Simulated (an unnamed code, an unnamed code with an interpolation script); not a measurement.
# G0W0 band structure of P2Ru (Pnnm), part 2 of 2

Wanted: quasiparticle gap and band widths of P2Ru (Pnnm) over the whole zone.

unnamed code; LDA, Wannier functions and G0W0, plane waves, PAW. Known limits of the many-body steps: not at the basis limit; no spin polarisation; d states lean on the start; no spin-orbit coupling; coarse k mesh.

So far. Step 2 (LDA bands): The gap is indirect, with the least direct gap 0.73 eV higher. Step 3 (Wannier functions (P:3p Ru:4d) on 8×8×12): Near the gap the model misses directly solved bands by 0.8 meV r.m.s. and by 6 meV at most in the window tested. This tests the starting bands, not the corrections carried with them.

### Step 4. G0W0 at every point of the mesh: 4×4×6 mesh, 361 empty bands, screening to 150 eV, PAW set soft_1 files

Now the one-shot GW correction: screening in the RPA, then the self-energy of the levels asked for.

This step: G0W0 on LDA, plane waves, PAW; PAW set soft_1.

input.yaml

```yaml
crystal:
  lattice:
    - [5.1169, 0.0, 0.0]
    - [0.0, 5.8915, 0.0]
    - [0.0, 0.0, 2.8709]
  atoms:
    - { symbol: P, position: [0.1617, 0.3727, 0.0] }
    - { symbol: P, position: [0.8383, 0.6273, 0.0] }
    - { symbol: P, position: [0.6617, 0.1273, 0.5] }
    - { symbol: P, position: [0.3383, 0.8727, 0.5] }
    - { symbol: Ru, position: [0.0, 0.0, 0.0] }
    - { symbol: Ru, position: [0.5, 0.5, 0.5] }
kpoints:
  mp_grid: { grid: [4, 4, 6] }
hamiltonian:
  xc: lda
  pseudopotentials: { kind: paw, paw: { folder: soft_1 }, xc_functional: pbe }
scf:
  occupations: { method: fixed }
gw:
  n_empty_bands: 361
  ecut_chi: 150.0
  qp_bands: [v14, c6]
  screening: { model: contour_deformation }
```

Command:

```bash
dft run input.yaml --threads 8 --pin off --max-ram 18432MiB --backend cpu --events-out ev --progress --plain --runs-dir out
```

Numbers of over 12 decimals in the logs are rounded to 6 here.

What it wrote:

```text
[...]
Crystal: 6 atoms, lattice volume = 86.547 Å³
Basis set: ecut = 420 eV, 1671 PW (Γ)
Bands: 32, of which v1, the nominal top of the filled ones, is band 26 counted from 1 (25 counted from 0)
Symmetry: 8 space group operations
[...]
k-points: 36 of 96
[...]
SCF iter   1: F=—  HF=-14426.517090 eV  |F-HF|=—  |Δ(HF+E_count)|=         —  Δρ=9.57e-2  dr2=7.79e0  ethr=3.10e-3  ⟨swp⟩=5.0  Hψ=4739  notcnv=0  defer=133
[...]
SCF iter   8: F=-14424.761857 eV  HF=-14424.761857 eV  |F-HF|=1.49e-9  |Δ(HF+E_count)|=   9.32e-9  Δρ=2.65e-6  dr2=5.59e-9  ethr=1.92e-10  ⟨swp⟩=11.0  Hψ=4843  notcnv=0
SCF 1 converged in 8 iterations: F = -14424.761857 eV  dr2 = 5.59e-9
[...]
G₀W₀ screening: q 1/36
[... further progress lines ...]
SCF converged after 8 iterations
Free energy (F): -14424.761857 eV
[...]
Internal energy: -14424.761857 eV  (E = F + TS)
E sigma→0 (E₀):  -14424.761857 eV
Fermi energy:    13.589276 eV
[...]
--- Band table (eV; the first three rows and the last of 36) ---
  k-point 0: bands = [... 22 lower, 12.3692, 12.7493, 13.0479, 13.3120, 15.1508, 16.6615, 17.0353, 17.5386, ... 2 higher]
  k-point 1: bands = [... 22 lower, 12.2959, 12.3486, 12.4346, 12.9026, 14.1310, 15.0057, 16.9028, 17.3741, ... 2 higher]
  k-point 2: bands = [... 22 lower, 12.1156, 12.4877, 12.6385, 12.6858, 14.2443, 14.3427, 16.4169, 16.4413, ... 2 higher]
  k-point 35: bands = [... 22 lower, 12.0481, 12.0481, 13.2976, 13.2976, 15.1270, 15.1270, 16.2848, 16.2848, ... 2 higher]
--- G₀W₀: contour deformation, 8 samples at zero and on the imaginary axis and 2 off it, 96 q-points, 361 empty bands' worth ---
  eigenvalues of the whole cell's RPA ε∞ on this k-mesh (on a slab, of 1 + 4πα/V) = 17.2307, 21.3208, 22.1811; static W/v taken at q = 0 is 0.050525
  bands read: the sum over 387 bands ends inside a degenerate multiplet in 23 slots, whose members it reads at an even weight; the widest, k=3: bands 387 to 388 (counted from 1) at 1/2 each
    ik  band        ε_KS         Σx   Σc(E_QP)       V_xc       Z   E_QP_lin       E_QP  E_QP is
     0    13      6.9625   -20.0143     4.4762   -15.4879  0.7167     6.9123     6.9123  root
     0    14      8.0652   -19.5864     3.9655   -15.5536  0.7164     7.9979     7.9980  root
     0    15      8.5840   -22.0896     3.5377   -18.6738  0.6997     8.7056     8.7059  root
     0    16      9.4562   -20.5538     3.3251   -17.1640  0.7231     9.3915     9.3915  root
     0    17      9.8495   -17.2729     2.6322   -14.4006  0.7506     9.6088     9.6094  root
     0    18     10.6499   -16.4632     2.1430   -14.0874  0.7582    10.4170    10.4172  root
     0    19     10.6518   -22.8370     2.5539   -20.5138  0.7102    10.8822    10.8825  root
     0    20     11.2560   -23.0014     2.3720   -20.8308  0.7163    11.4568    11.4574  root
     0    21     11.4949   -24.4930     2.4573   -22.3465  0.7180    11.8033    11.8058  root
     0    22     11.5661   -24.6116     2.5028   -22.4153  0.7181    11.8704    11.8726  root
     0    23     12.3692   -25.4128     3.2862   -22.3451  0.7159    12.5866    12.5878  root
     0    24     12.7493   -24.4236     2.1388   -22.5599  0.7330    13.0228    13.0243  root
     0    25     13.0479   -26.8734     3.3534   -23.8110  0.7184    13.3371    13.3389  root
     0    26     13.3120   -27.4784     3.3550   -24.4309  0.7209    13.6178    13.6197  root
[...]
35    28     15.1270   -19.0133    -4.2848   -23.9160  0.7263    15.7547    15.7449  root
    35    29     16.2848   -12.5308    -4.5117   -17.4527  0.7625    16.6971    16.6949  root
    35    30     16.2848   -12.5308    -4.5117   -17.4527  0.7625    16.6971    16.6949  root
    35    31     18.3747   -13.2309    -5.2799   -18.9452  0.7468    18.8108    18.8092  root
    35    32     18.3747   -13.2309    -5.2799   -18.9452  0.7468    18.8108    18.8092  root
```

Run time: 16 min. Hardware: 8 threads of AMD EPYC 7B13 (Zen 3), shared host; peak memory 2.3 GiB.

Numbers from this step:

```
bands summed                                 : 387
RPA ε∞ on this mesh (eigenvalues)            : 17.23, 21.32, 22.18
plane waves in the screening matrix          : 369
q-points in the mesh                         : 96
G0W0 gap on the mesh                         : 0.8838 eV
k of the valence top                         : 0, 0, 0
k of the conduction bottom                   : 0, 0, 0.1667
starting gap on the mesh                     : 0.5418 eV
Z at the valence top                         : 0.7209
Z at the conduction bottom                   : 0.7530
least direct G0W0 gap on the computed points : 1.351 eV
```

The gap on the mesh goes from 0.54 eV to 0.88 eV, a correction of +0.34 eV, though a band edge has moved to another state. The start differs from the 0.45 eV found before because this mesh misses an edge.

### Step 5. Interpolating the corrections

A script adds the corrections, carried to the Wannier functions and back, to the LDA levels, along the path and on a 9×9×18 mesh.

| Item | Value |
| --- | --- |
| G0W0 gap over the zone | 0.845 eV |
| valence top at | Γ |
| starting gap over the zone | 0.442 eV |
| least direct G0W0 gap | 1.227 eV |
| G0W0 gap on the mesh | 0.8838 eV |
| valence width, start | 6.814 eV |
| valence width, G0W0 | 6.884 eV |
| gap by a rigid shift | 0.7840 eV |

Levels solved directly plus the interpolated quasiparticle correction. Limits: finite bands, cutoff and mesh; no spin polarisation; d states lean on the start; no spin-orbit coupling. The quasiparticle bands at the labelled points (eV, zero at the valence-band top of each set):

```tsv
point	band 23	band 24	band 25	band 26	band 27
Γ	-1.03	-0.60	-0.28	0.00	1.71
halfway	-1.03	-0.77	-0.36	-0.10	2.50
X	-1.13	-1.13	-0.29	-0.29	4.19
halfway	-1.20	-1.20	-0.21	-0.21	3.67
S	-0.73	-0.73	-0.13	-0.13	3.18
halfway	-1.00	-1.00	-0.25	-0.25	3.42
Y	-0.63	-0.63	-0.41	-0.41	3.02
halfway	-1.09	-0.64	-0.36	-0.22	2.21
Γ	-1.03	-0.60	-0.28	0.00	1.71
halfway	-1.16	-1.12	-0.95	-0.82	0.91
Z	-1.10	-1.10	-0.85	-0.85	1.70
halfway	-1.69	-1.69	-1.06	-1.06	2.25
U	-1.89	-1.89	-1.04	-1.04	2.63
halfway	-1.42	-1.42	-0.77	-0.77	2.42
R	-1.37	-1.37	-0.44	-0.44	2.13
halfway	-1.43	-1.43	-0.69	-0.69	2.00
T	-1.79	-1.79	-0.23	-0.23	1.92
halfway	-1.34	-1.34	-1.05	-1.05	1.82
Z	-1.10	-1.10	-0.85	-0.85	1.70
jump to X	-1.13	-1.13	-0.29	-0.29	4.19
halfway	-1.43	-1.43	-1.17	-1.17	2.24
U	-1.89	-1.89	-1.04	-1.04	2.63
jump to Y	-0.63	-0.63	-0.41	-0.41	3.02
halfway	-1.39	-1.39	-0.26	-0.26	1.50
T	-1.79	-1.79	-0.23	-0.23	1.92
jump to S	-0.73	-0.73	-0.13	-0.13	3.18
```

The same for LDA:

```tsv
point	band 23	band 24	band 25	band 26	band 27
Γ	-1.22	-0.84	-0.54	-0.28	1.56
X	-1.05	-1.05	-0.52	-0.52	3.81
S	-0.50	-0.50	-0.41	-0.41	2.62
Y	-0.63	-0.63	-0.62	-0.62	2.76
Γ	-1.22	-0.84	-0.54	-0.28	1.56
Z	-1.09	-1.09	-0.91	-0.91	1.15
U	-2.08	-2.08	-1.25	-1.25	2.04
R	-1.54	-1.54	-0.29	-0.29	1.54
T	-1.95	-1.95	0.00	0.00	1.33
Z	-1.09	-1.09	-0.91	-0.91	1.15
X	-1.05	-1.05	-0.52	-0.52	3.81
U	-2.08	-2.08	-1.25	-1.25	2.04
Y	-0.63	-0.63	-0.62	-0.62	2.76
T	-1.95	-1.95	0.00	0.00	1.33
```

Minima of the lowest conduction band, from levels solved directly at the displaced points, plus the interpolated correction; masses are left empty at degenerate points, on flat bands and where the interpolated correction rules the curvature; G0W0 masses are rough. Conduction valleys, by row:

```tsv
point	k (reciprocal lattice)	valleys in the zone	G0W0 level above the valence top (eV)	LDA level above the valence top (eV)	G0W0 principal masses (m_e)	LDA principal masses (m_e)
-	0.000 0.000 0.200	2	0.845	0.442	0.394 0.587 1.415	0.401 0.612 1.311
```

Second differences of levels solved directly at the displaced points, plus the interpolated correction, at the quasiparticle band edges; no spin-orbit coupling; left empty where the band is flat or the interpolated correction rules the curvature. Effective masses, by row:

```tsv
carrier	point	Cartesian direction	band	LDA mass (m_e)	G0W0 mass (m_e)
hole	Γ	100	26	3.897	3.149
hole	Γ	010	26	1.091	0.85
hole	Γ	110	26	1.703	1.338
hole	Γ	111	26	1.365	0.994
electron	0.000 0.000 0.200	100	27	0.399	0.393
electron	0.000 0.000 0.200	010	27	1.32	1.425
electron	0.000 0.000 0.200	001	27	0.616	0.59
electron	0.000 0.000 0.200	110	27	0.615	0.617
electron	0.000 0.000 0.200	111	27	0.616	0.608
```

Corrections by starting level (eV, on the run's own energy scale, so only their differences matter):

```tsv
start	correction
-6.81	−0.04
-5.58	−0.01
-4.95	+0.05
-4.07	−0.03
-3.51	−0.17
-2.90	−0.06
-2.26	+0.02
-1.82	+0.10
-1.59	+0.20
-1.05	−0.06
-0.54	+0.29
-0.37	−0.03
0.54	+0.37
1.15	+0.58
2.60	+0.56
3.11	+0.44
3.86	+0.34
4.82	+0.36
```

### Step 6. LDA+SOC bands, for comparison

Spin-orbit coupling can split or shift the edges; a non-collinear run measures by how much.

This step: DFT, LDA with spin-orbit coupling, plane waves, PAW; PAW set soft_1.

input.yaml

```yaml
crystal:
  lattice:
    - [5.1169, 0.0, 0.0]
    - [0.0, 5.8915, 0.0]
    - [0.0, 0.0, 2.8709]
  atoms:
    - { symbol: P, position: [0.1617, 0.3727, 0.0] }
    - { symbol: P, position: [0.8383, 0.6273, 0.0] }
    - { symbol: P, position: [0.6617, 0.1273, 0.5] }
    - { symbol: P, position: [0.3383, 0.8727, 0.5] }
    - { symbol: Ru, position: [0.0, 0.0, 0.0] }
    - { symbol: Ru, position: [0.5, 0.5, 0.5] }
kpoints:
  mp_grid: { grid: [4, 4, 6] }
  band_path:
    path:
      - [[0.0, 0.0, 0.0], [0.5, 0.0, 0.0], [0.5, 0.5, 0.0], [0.0, 0.5, 0.0], [0.0, 0.0, 0.0], [0.0, 0.0, 0.5], [0.5, 0.0, 0.5], [0.5, 0.5, 0.5], [0.0, 0.5, 0.5], [0.0, 0.0, 0.5]]
      - [[0.5, 0.0, 0.0], [0.5, 0.0, 0.5]]
      - [[0.0, 0.5, 0.0], [0.0, 0.5, 0.5]]
      - [[0.5, 0.5, 0.0], [0.5, 0.5, 0.5]]
    npoints: 10
hamiltonian:
  xc: lda
  pseudopotentials: { kind: paw_fr, paw: { folder: soft_1 }, xc_functional: pbe }
scf:
  occupations: { method: fermi_dirac, width: 0.02 }
  n_extra_bands: 12
magnetization:
  noncollinear: true
  spin_orbit: true
output:
  eigenvalues: true
```

What it wrote:

```text
[...]
non-collinear run that drives no moment, with spin-orbit: no starting moment large enough to seed its density (crystal.atoms[].spin), no starting occupations that ask for one, no magnetisation constraint and no magnetic field, so the semilocal B_xc is pinned to zero
Crystal: 6 atoms, lattice volume = 86.547 Å³
Basis set: ecut = 420 eV, 1671 PW (Γ)
Bands: 64, of which v1, the nominal top of the filled ones, is band 52 counted from 1 (51 counted from 0)
Symmetry: 8 space group operations + 8 with time reversal
[...]
k-points: 36 of 96
Projection manifold: j_resolved (fully-relativistic pseudo-atomic orbitals)
[...]
SCF iter   1: F=—  HF=-14429.575262 eV  |F-HF|=—  |Δ(HF+E_count)|=         —  Δρ=9.57e-2  dr2=7.79e0  dr2_m=0.00e0 (ungated)  ethr=3.10e-3  |M|=0.00e0 ∫|m|=0.00e0 μB  |m|>n=0.0e0 m-floor=0.0e0 τ_xc=0.0e0  β_m=0.30  ⟨swp⟩=7.2  Hψ=5743  notcnv=0  defer=4
[...]
spin=Noncollinear: Resta preconditioning applied to the charge; magnetization (m_x, m_y, m_z) channels mix plain (no charge-response kernel on spin).
SCF iter   2: F=—  HF=-14428.218846 eV  |F-HF|=—  |Δ(HF+E_count)|=    1.36e0  Δρ=4.87e-2  dr2=1.22e0  dr2_m=0.00e0 (ungated)  ethr=3.10e-3  |M|=0.00e0 ∫|m|=0.00e0 μB  |m|>n=0.0e0 m-floor=0.0e0 τ_xc=0.0e0  β_m=0.38  ⟨swp⟩=3.5  Hψ=2338  notcnv=0  defer=224
[...]
SCF iter   8: F=-14427.811784 eV  HF=-14427.811784 eV  |F-HF|=2.63e-9  |Δ(HF+E_count)|=   9.08e-8  Δρ=3.61e-6  dr2=1.14e-8  dr2_m=0.00e0 (ungated)  ethr=1.92e-10  |M|=0.00e0 ∫|m|=0.00e0 μB  |m|>n=0.0e0 m-floor=0.0e0 τ_xc=0.0e0  ⟨swp⟩=11.8  Hψ=4188  notcnv=0
SCF 1 converged in 8 iterations: F = -14427.811784 eV  dr2 = 1.14e-8
[...]
SCF converged after 8 iterations
Magnetization: |M| = 0.0000 μB,  M = (+0.0000, +0.0000, +0.0000) μB
Absolute magnetization: 0.0000 μB (∫|m|)
  site 0: m = (+0.0000, +0.0000, +0.0000) μB, |m| = 0.0000 μB  (R = 0.92 Å)
  site 1: m = (+0.0000, +0.0000, +0.0000) μB, |m| = 0.0000 μB  (R = 0.92 Å)
  site 2: m = (+0.0000, +0.0000, +0.0000) μB, |m| = 0.0000 μB  (R = 0.92 Å)
  site 3: m = (+0.0000, +0.0000, +0.0000) μB, |m| = 0.0000 μB  (R = 0.92 Å)
  site 4: m = (+0.0000, +0.0000, +0.0000) μB, |m| = 0.0000 μB  (R = 0.97 Å)
  site 5: m = (+0.0000, +0.0000, +0.0000) μB, |m| = 0.0000 μB  (R = 0.97 Å)
Free energy (F): -14427.811784 eV
[...]
Internal energy: -14427.811784 eV  (E = F + TS)
E sigma→0 (E₀):  -14427.811784 eV
Entropy (-TS):   -0.000000 eV (-0.000 meV/atom)
Fermi energy:    13.866855 eV
[...]
--- Band table (eV; the first three rows and the last of 36) ---
  k-point 0: bands = [... 48 lower, 13.0563, 13.0563, 13.3299, 13.3299, 15.1515, 15.1515, 16.6615, 16.6615, ... 8 higher]
  k-point 1: bands = [... 48 lower, 12.4379, 12.4379, 12.9237, 12.9237, 14.1378, 14.1378, 15.0073, 15.0073, ... 8 higher]
  k-point 2: bands = [... 48 lower, 12.6220, 12.6220, 12.7051, 12.7051, 14.2463, 14.2463, 14.3479, 14.3479, ... 8 higher]
  k-point 35: bands = [... 48 lower, 13.2968, 13.2968, 13.2968, 13.2968, 15.1308, 15.1308, 15.1308, 15.1308, ... 8 higher]
```

Run time: 15 s. Hardware: 8 threads; peak memory 1.2 GiB; 1.9 min of CPU time.

Numbers from this step:

```
filled bands         : 52
gap                  : 0.4458 eV
valence top at       : T
conduction bottom at : k = (0.000, 0.000, 0.250)
least direct gap     : 1.169 eV
```

The gap stands −0.01 eV against LDA.

Electronic bands along the path, in eV, zero at the top of the highest nominally filled band:

```tsv
point	band 49	band 50	band 51	band 52	band 53	band 54	band 55	band 56
Γ	-0.55	-0.55	-0.27	-0.27	1.55	1.55	3.06	3.06
halfway	-0.60	-0.60	-0.36	-0.36	2.26	2.26	3.09	3.09
X	-0.53	-0.53	-0.53	-0.53	3.78	3.78	3.78	3.78
halfway	-0.47	-0.47	-0.47	-0.47	3.22	3.22	3.22	3.22
S	-0.41	-0.41	-0.41	-0.41	2.61	2.61	2.61	2.61
halfway	-0.51	-0.51	-0.51	-0.51	2.90	2.90	2.90	2.90
Y	-0.59	-0.59	-0.59	-0.59	2.75	2.75	2.75	2.75
halfway	-0.60	-0.60	-0.45	-0.45	1.99	1.99	3.08	3.08
Γ	-0.55	-0.55	-0.27	-0.27	1.55	1.55	3.06	3.06
halfway	-1.09	-1.09	-0.88	-0.88	0.45	0.45	0.79	0.79
Z	-0.92	-0.92	-0.92	-0.92	1.14	1.14	1.14	1.14
halfway	-1.12	-1.12	-1.12	-1.12	1.64	1.64	1.69	1.69
U	-1.30	-1.30	-1.21	-1.21	2.01	2.01	2.03	2.03
halfway	-0.76	-0.76	-0.72	-0.72	1.82	1.82	1.82	1.82
R	-0.31	-0.31	-0.31	-0.31	1.53	1.53	1.53	1.53
halfway	-0.55	-0.55	-0.53	-0.53	1.40	1.40	1.43	1.43
T	-0.03	-0.03	0.00	0.00	1.30	1.30	1.32	1.32
halfway	-1.06	-1.06	-1.05	-1.05	1.23	1.23	1.25	1.25
Z	-0.92	-0.92	-0.92	-0.92	1.14	1.14	1.14	1.14
jump to X	-0.53	-0.53	-0.53	-0.53	3.78	3.78	3.78	3.78
halfway	-1.24	-1.24	-1.21	-1.21	1.82	1.82	1.86	1.86
U	-1.30	-1.30	-1.21	-1.21	2.01	2.01	2.03	2.03
jump to Y	-0.59	-0.59	-0.59	-0.59	2.75	2.75	2.75	2.75
halfway	-0.28	-0.28	-0.24	-0.24	1.08	1.08	1.10	1.10
T	-0.03	-0.03	0.00	0.00	1.30	1.30	1.32	1.32
jump to S	-0.41	-0.41	-0.41	-0.41	2.61	2.61	2.61	2.61
```

### Step 7. HSE06 bands, for comparison

This step: DFT, HSE06, plane waves, PAW; PAW set soft_1.

Changes to input.yaml since step 6:

```diff
@@ -22,10 +22,7 @@
 hamiltonian:
-  xc: lda
-  pseudopotentials: { kind: paw_fr, paw: { folder: soft_1 }, xc_functional: pbe }
+  xc: hse06
+  pseudopotentials: { kind: paw, paw: { folder: soft_1 } }
 scf:
-  occupations: { method: fermi_dirac, width: 0.02 }
-  n_extra_bands: 12
-magnetization:
-  noncollinear: true
-  spin_orbit: true
+  occupations: { method: fixed }
+  n_extra_bands: 6
 output:
```

What it wrote:

```text
[...]
davidson cushion auto → on  (no smearing: the cushion is to keep the highest requested band from converging to the state above it; pin scf.eigensolver.cushion to override)
Crystal: 6 atoms, lattice volume = 86.547 Å³
Basis set: ecut = 420 eV, 1671 PW (Γ)
Bands: 32, of which v1, the nominal top of the filled ones, is band 26 counted from 1 (25 counted from 0)
Symmetry: 8 space group operations
[...]
k-points: 36 of 96
[...]
SCF iter   1: F=—  HF=-14785.338471 eV  |F-HF|=—  |Δ(HF+E_count)|=         —  Δρ=9.47e-2  dr2=7.63e0  ethr=1.00e-1  ⟨swp⟩=4.2  Hψ=3707  notcnv=0
[...]
SCF iter   6: F=-14783.947636 eV  HF=-14783.947638 eV  |F-HF|=2.58e-6  |Δ(HF+E_count)|=   3.64e-6  Δρ=1.52e-4  dr2=1.01e-5  ethr=7.28e-7  ⟨swp⟩=2.8  Hψ=2619  notcnv=0
SCF 1 stopped early in 6 iterations: F = -14783.947636 eV  dr2 = 1.01e-5
[...]
Exchange kernel: α = 0.2500, screened, ω = 0.2079 Å⁻¹, Wigner–Seitz truncation, v(0) = 1044.1989 eV·Å³, q-mesh 4×4×6, nearest image of the exchange supercell L = 17.23 Å, pair-density grid 30×32×18, without the augmentation charges, whose exchange is taken in its separable form by FFT convolution over the k-point mesh (sized by the pseudopotential files, 36×40×20 at the most), smooth part of the exact exchange by density-matrix convolution
Frozen-core exchange: fock
SCF iter   1: F=—  HF=-14790.122892 eV  |F-HF|=—  |Δ(HF+E_count)|=         —  Δρ=8.82e-3  dr2=5.69e-2  ethr=1.95e-7  ⟨swp⟩=7.3  Hψ=6944  notcnv=0
[...]
SCF iter   6: F=-14790.133500 eV  HF=-14790.133501 eV  |F-HF|=6.13e-7  |Δ(HF+E_count)|=   3.54e-5  Δρ=3.29e-5  dr2=1.73e-5  ethr=7.53e-8  ⟨swp⟩=3.0  Hψ=3339  notcnv=0
SCF 2 stopped early in 6 iterations: F = -14790.133500 eV  dr2 = 1.73e-5
hybrid outer 1: dexx = +4.285e-2 eV, tail = 1.38e-4 eV
[...]
Frozen-core exchange: fock
SCF iter   1: F=—  HF=-14790.133508 eV  |F-HF|=—  |Δ(HF+E_count)|=         —  Δρ=1.70e-4  dr2=9.29e-6  ethr=1.33e-6  ⟨swp⟩=3.0  Hψ=2786  notcnv=0
[...]
SCF iter   4: F=-14790.133519 eV  HF=-14790.133519 eV  |F-HF|=3.31e-9  |Δ(HF+E_count)|=   2.35e-8  Δρ=8.26e-6  dr2=2.16e-8  ethr=2.35e-10  ⟨swp⟩=2.1  Hψ=2559  notcnv=0
SCF 3 converged in 4 iterations: F = -14790.133519 eV  dr2 = 2.16e-8
hybrid outer 2: dexx = +1.989e-5 eV, tail = 1.38e-7 eV, Δε = 5.59e-3 eV (about 1.80e-4 eV left of the loop's levels)
[...]
hybrid SCF converged: 2 outer / 10 inner (+6 warm-up), last move |dexx| = 1.99e-5 eV, tail = 1.38e-7 eV
Stability not checked: this state was not tested for a lower state beside it, because the functional holds exact exchange (a hybrid, or Hartree-Fock), whose exchange loop this test does not read (fock_operator; see scf.lower_state_search)
Free energy (F): -14790.133521 eV
Frozen-core exchange: fock
[...]
Internal energy: -14790.133521 eV  (E = F + TS)
E sigma→0 (E₀):  -14790.133521 eV
Fermi energy:    13.351813 eV
[...]
--- Band table (eV; the first three rows and the last of 36) ---
  k-point 0: bands = [... 22 lower, 11.7557, 12.3919, 12.4093, 12.6394, 15.6107, 17.3327, 17.6936, 18.2168, ... 2 higher]
  k-point 1: bands = [... 22 lower, 11.7685, 12.0220, 12.0245, 12.2637, 14.4922, 15.5106, 17.5584, 17.9837, ... 2 higher]
  k-point 2: bands = [... 22 lower, 11.4382, 12.1159, 12.3019, 12.4490, 14.7554, 14.8360, 16.9947, 17.0761, ... 2 higher]
  k-point 35: bands = [... 22 lower, 11.4249, 11.4249, 12.9804, 12.9804, 15.8290, 15.8290, 16.9923, 16.9923, ... 2 higher]
```

Wall time 5.8 min (8 threads); peak memory 2.9 GiB; 41 min of CPU time.

Numbers from this step:

| Item | Value |
| --- | --- |
| filled bands | 26 |
| gap | 1.052 eV |
| valence top at | T |
| conduction bottom at | k = (0.000, 0.000, 0.200) |
| least direct gap | 2.031 eV |

The gap stands +0.60 eV against LDA.

### Step 8. Results

| Property | Result |
| --- | --- |
| LDA gap | 0.44 eV |
| G0W0 gap over the zone | 0.84 eV, indirect |
| least direct G0W0 gap, in the model | 1.23 eV |
| with the spin-orbit change | 0.84 eV |
| GW settings | 4×4×6 mesh, 361 empty bands, screening to 150 eV, PAW set soft_1 files |
| known limits | not at the basis limit; no spin polarisation; d states lean on the start; no spin-orbit coupling; coarse k mesh |

What this shows: The Wannier model follows the LDA bands to under 1 meV r.m.s. near the gap. The G0W0 gap over the zone is 0.84 eV, indirect, from Γ to k = (0.000, 0.000, 0.200); on the mesh alone it is 0.88 eV, and a rigid shift of the LDA bands would give 0.78 eV. The valence width in the model goes from 6.81 eV to 6.88 eV. At the band edge the lightest electron mass is 0.40 m_e at the start and 0.39 m_e in G0W0; the G0W0 masses rest on corrections from the 4×4×6 mesh alone and are rough. LDA+SOC gives a gap of 0.45 eV on the same path, a spin-orbit change of −0.01 eV that would bring the G0W0 gap to 0.84 eV. HSE06 gives a gap of 1.05 eV on the same path. Bands and cutoff are finite, so the gap is not at the basis limit. The miss can reach some tenths of an eV and take either sign; the mesh is an error of its own. Above the frozen window of the model the interpolated levels need not meet the computed ones, even at points of the mesh. The 4×4×6 mesh is coarse for this cell (its supercell is 17 Å along the shortest edge). The RPA ε∞ on it, from the LDA start, is 17.23, 21.32 and 22.18; such meshes misread the long-range screening, most where the gap is narrow. The runs have no spin polarisation. For a closed low-spin shell that is the natural state; where a d or f shell is open it is a constraint, and the gap is then not the crystal's own. With d states at the gap, one-shot GW leans hard on its start.

[Paths, hosts, dates, memory and timing lines, banners, echoed tables and standing remarks are left out of the program output.]

[Logs are printed without paths, hosts, clocks, repeated set-up lines and the standing remarks that a program may print on its own settings, such as how far it seeks lower states.]

[Runs of the session that timed out or met a known fault of the program may be left out.]

[Hosts, paths, dates, database ids (printed as entryN), source tags and the programs' standing remarks are cut or masked in the printed files.]
